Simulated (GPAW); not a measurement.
# Quasiparticle gap of KF (Pm-3m) in GPAW, part 2 of 2

Wanted: ground state, empty states, screening and self-energy for KF (Pm-3m).

GPAW 26.7.0; LDA and many-body steps on it, plane waves. Known limits of the many-body steps: not at the basis limit; coarse k mesh.

So far. Step 3 (Bands along the symmetry lines): The gap is 5.916 eV, as in the run before at this level. Step 4 (Empty states on the mesh, 4×4×4 mesh, 119 bands): On this mesh the gap is 5.916 eV.

### Step 5. Screening and self-energy, 4×4×4 mesh, 109 bands, screening to 125 eV

Now the one-shot GW correction: screening in the RPA, then the self-energy of the levels asked for.

This step: G0W0 on LDA, plane waves, PAW.

The input, run.py:

```python
import json
import numpy as np
from gpaw.mpi import world
from gpaw.response.g0w0 import G0W0

gw = G0W0('full.gpw',
    filename='gw',
    kpts=[0, 7],
    bands=(6, 10),
    ecut=125,
    nbands=109,
    integrate_gamma='WS',
    ppa=True)
gw.calculate()
res = {mode: {k: v for k, v in r.items() if k != 'sigma_eskwn'}
       for mode, r in gw.all_results.items()}

if world.rank == 0:
    with open('result.json', 'w') as f:
        json.dump(res, f, default=lambda x: x.tolist())
```

On the command line:

```console
$ mpirun -n 4 gpaw python run.py
```

Numbers of over 12 decimals in the logs are rounded to 6 here.

Output:

```text
Using integrator: PointIntegrator
FrequencyGridDescriptor(from 0.000+0.000j to 0.000+27.211j eV, 2 points)
Nonperiodic BCs:  [False False False]
Using integrator: PointIntegrator
FrequencyGridDescriptor(from 0.000+0.000j to 0.000+27.211j eV, 2 points)
Nonperiodic BCs:  [False False False]
  ___  _ _ _
 |   || | | |
 | | || | | |
 |__ ||_____|
 |___|

BZ k-points: Symmetries present (total): 48

  [... matrices ...]
64 k-points: 4 x 4 x 4 Monkhorst-Pack grid + [1/8,1/8,1/8]
10 k-points in the irreducible part of the Brillouin zone
       k-points in crystal coordinates                weights
   0:     0.00000000    0.00000000    0.00000000          1/64
   1:     0.25000000    0.00000000    0.00000000          6/64
   2:     0.25000000    0.25000000    0.00000000         12/64
   3:     0.25000000    0.25000000    0.25000000          8/64
   4:     0.50000000    0.00000000    0.00000000          3/64
   5:     0.50000000    0.25000000    0.00000000         12/64
   6:     0.50000000    0.25000000    0.25000000         12/64
   7:     0.50000000    0.50000000    0.00000000          3/64
   8:     0.50000000    0.50000000    0.25000000          6/64
   9:     0.50000000    0.50000000    0.50000000          1/64

Distributing spins, k-points and bands (1 x 2 x 4) over 4 processes
Number of blocks: 1

Quasi particle states:
k-points (IBZ indices): [0, 7]
Band range: (6, 10)
  [... matrices ...]
Computational parameters:
Plane wave cut-off: 125 eV
Number of bands: 109
Coulomb cutoff: None
Broadening: 0.1 eV

fxc modes: GW
Kernel: RPA
Using Godby-Needs plasmon-pole approximation:
  Fitting energy: i*E0, E0 = 1.000 Hartree
Summing all q:

Calculating screened Coulomb potential
No Coulomb truncation
FrequencyGridDescriptor(from 0.000+0.000j to 0.000+27.211j eV, 2 points)
Removing empty qpoint cache files...

Calculating chi0 body with:
    Ground state adapter containing:
    Number of spins: 1
    Number of kpoints: 64
    Number of irreducible kpoints: 10
    Number of completely occupied states: 8
    Number of partially occupied states: 8
    Occupied states memory: 0.9765625 M / cpu

    Linear response parametrization:
    q_c: [0.0, 0.0, 0.0]
    Number of frequency points: 2
    Planewave cutoff: 125.0
    Number of bands: 109
    Number of planewaves: 93
    Broadening (eta): 1e-06
    comm.size: 4
    kncomm.size: 4
    blockcomm.size: 1

    Memory estimate of potentially large arrays:
        chi0_wGG: 0.263947 M / cpu
Integrating chi0 body.

Symmetries of q_c:
    Direct symmetries (Uq -> q): 48
    Indirect symmetries (TUq -> q): 0
In total 48 allowed symmetries.

  [... matrices ...]
10 groups of equivalent kpoints. 84.375% reduction.

Integral kind: response function
Integrating chi0 head and wings.

Symmetries of q_c:
    Direct symmetries (Uq -> q): 48
    Indirect symmetries (TUq -> q): 0
In total 48 allowed symmetries.

  [... matrices ...]
10 groups of equivalent kpoints. 84.375% reduction.

Integral kind: response function wings

Calculating chi0 body with:
    Ground state adapter containing:
    Number of spins: 1
    Number of kpoints: 64
    Number of irreducible kpoints: 10
    Number of completely occupied states: 8
    Number of partially occupied states: 8
    Occupied states memory: 0.9765625 M / cpu

    Linear response parametrization:
[... the further q-points ...]

Results:
f:      Occupation numbers
eps:     KS-eigenvalues [eV]
vxc:     KS vxc [eV]
exx:     Exact exchange [eV]
sigma:   Self-energies [eV]
dsigma:  Self-energy derivatives
Z:       Renormalization factors
qp:      QP-energies [eV]

k-point 0 (0): (0.000, 0.000, 0.000)                GW
band       f     eps     vxc     exx   sigma  dsigma       Z      qp
                                                                   GW
   6   1.000   0.172 -23.293 -30.663   4.937  -0.250   0.800  -1.774
   7   1.000   0.172 -23.293 -30.666   4.937  -0.250   0.800  -1.776
   8   0.000   6.140 -11.158  -6.051  -3.138  -0.126   0.888   7.890
   9   0.000   8.313 -11.299  -5.111  -3.221  -0.126   0.888  10.948

k-point 1 (7): (0.500, 0.500, 0.000)                GW
band       f     eps     vxc     exx   sigma  dsigma       Z      qp
                                                                   GW
   6   1.000  -0.407 -22.183 -29.555   4.772  -0.245   0.803  -2.494
   7   1.000   0.224 -23.379 -30.805   4.994  -0.252   0.799  -1.719
   8   0.000   8.487 -11.804  -5.797  -3.170  -0.127   0.887  11.003
   9   0.000   8.955 -11.423  -5.243  -3.334  -0.127   0.887  11.480
```

Wall time 17 s (4 MPI ranks of Arm Neoverse V1, shared host); peak memory 0.95 GiB; 68 s of CPU time.

Numbers from this step:

| Property | Result |
| --- | --- |
| G0W0 gap on the points computed | 9.608 eV |
| least direct G0W0 gap on the computed points | 9.664 eV |
| Z at the valence top | 0.7989 |
| Z at the conduction bottom | 0.8881 |
| starting gap on the mesh | 5.916 eV |
| k of the valence top | 0.5, 0.5, 0 |
| k of the conduction bottom | 0, 0, 0 |

The gap on the mesh goes from 5.92 eV to 9.61 eV, a correction of +3.69 eV.

Limits: finite bands, cutoff and mesh; coarse k mesh. v1 is the top filled band, c1 the lowest empty one. Levels before and after the correction, in eV, zero at the valence-band top of each column:

|  | conduction bottom | valence top |
| --- | --- | --- |
| Kohn-Sham | 5.92 | 0.00 |
| G0W0 | 9.61 | 0.00 |

|  | level | energy (eV) |
| --- | --- | --- |
| Kohn-Sham | Γ v2-v1 | -0.052 |
| Kohn-Sham | Γ c1 | 5.916 |
| Kohn-Sham | Γ c2 | 8.089 |
| Kohn-Sham | (0.5 0.5 0) v2 | -0.631 |
| Kohn-Sham | (0.5 0.5 0) v1 | 0.000 |
| Kohn-Sham | (0.5 0.5 0) c1 | 8.263 |
| Kohn-Sham | (0.5 0.5 0) c2 | 8.731 |
| G0W0 | Γ v2-v1 | -0.055 |
| G0W0 | Γ c1 | 9.608 |
| G0W0 | Γ c2 | 12.667 |
| G0W0 | (0.5 0.5 0) v2 | -0.775 |
| G0W0 | (0.5 0.5 0) v1 | 0.000 |
| G0W0 | (0.5 0.5 0) c1 | 12.722 |
| G0W0 | (0.5 0.5 0) c2 | 13.199 |

### Step 6. Where the time went

Times are wall times on 4 MPI ranks of Arm Neoverse V1, shared host, good to a factor of about two.

| step | time | share | memory (GiB) |
| --- | --- | --- | --- |
| ground state | 5 s | 14 % | 0.59 |
| bands along the symmetry lines | 5.4 s | 15 % | 0.63 |
| empty states on the mesh | 8.5 s | 24 % | 1.0 |
| screening and self-energy | 17 s | 47 % | 0.95 |

### Step 7. What came out

```json
{"LDA gap": "5.92 eV, indirect", "G0W0 gap on the mesh": "9.61 eV", "GW settings": "4×4×4 mesh, 109 bands, screening to 125 eV, Godby-Needs plasmon pole", "known limits": "not at the basis limit; coarse k mesh"}
```

What this shows: G0W0 moves the gap on the mesh from 5.92 eV to 9.61 eV (+3.69 eV), with Z of 0.80 and 0.89 at the edges. Only 2 of the mesh's irreducible points were corrected, so a valley elsewhere could overtake. The dearest step here is «screening and self-energy». Bands and cutoff are finite, so the gap is not at the basis limit. The miss can reach some tenths of an eV and take either sign; the mesh is an error of its own. These stock PAW sets were not made for GW. In the G0W0 run levels were corrected at 2 k points alone, so a gap called «on the mesh» is the least over those, and an edge elsewhere would be missed. The 4×4×4 mesh is coarse for this cell, which bears on the long-range parts of exchange and screening.

[Paths, hosts, dates, memory and timing lines, banners, echoed tables and standing remarks are left out of the program output.]

[Logs are printed without paths, hosts, clocks, repeated set-up lines and the standing remarks that a program may print on its own settings, such as how far it seeks lower states.]

[Runs of the session that timed out or met a known fault of the program may be left out.]

[Hosts, paths, dates, database ids (printed as entryN), source tags and the programs' standing remarks are cut or masked in the printed files.]
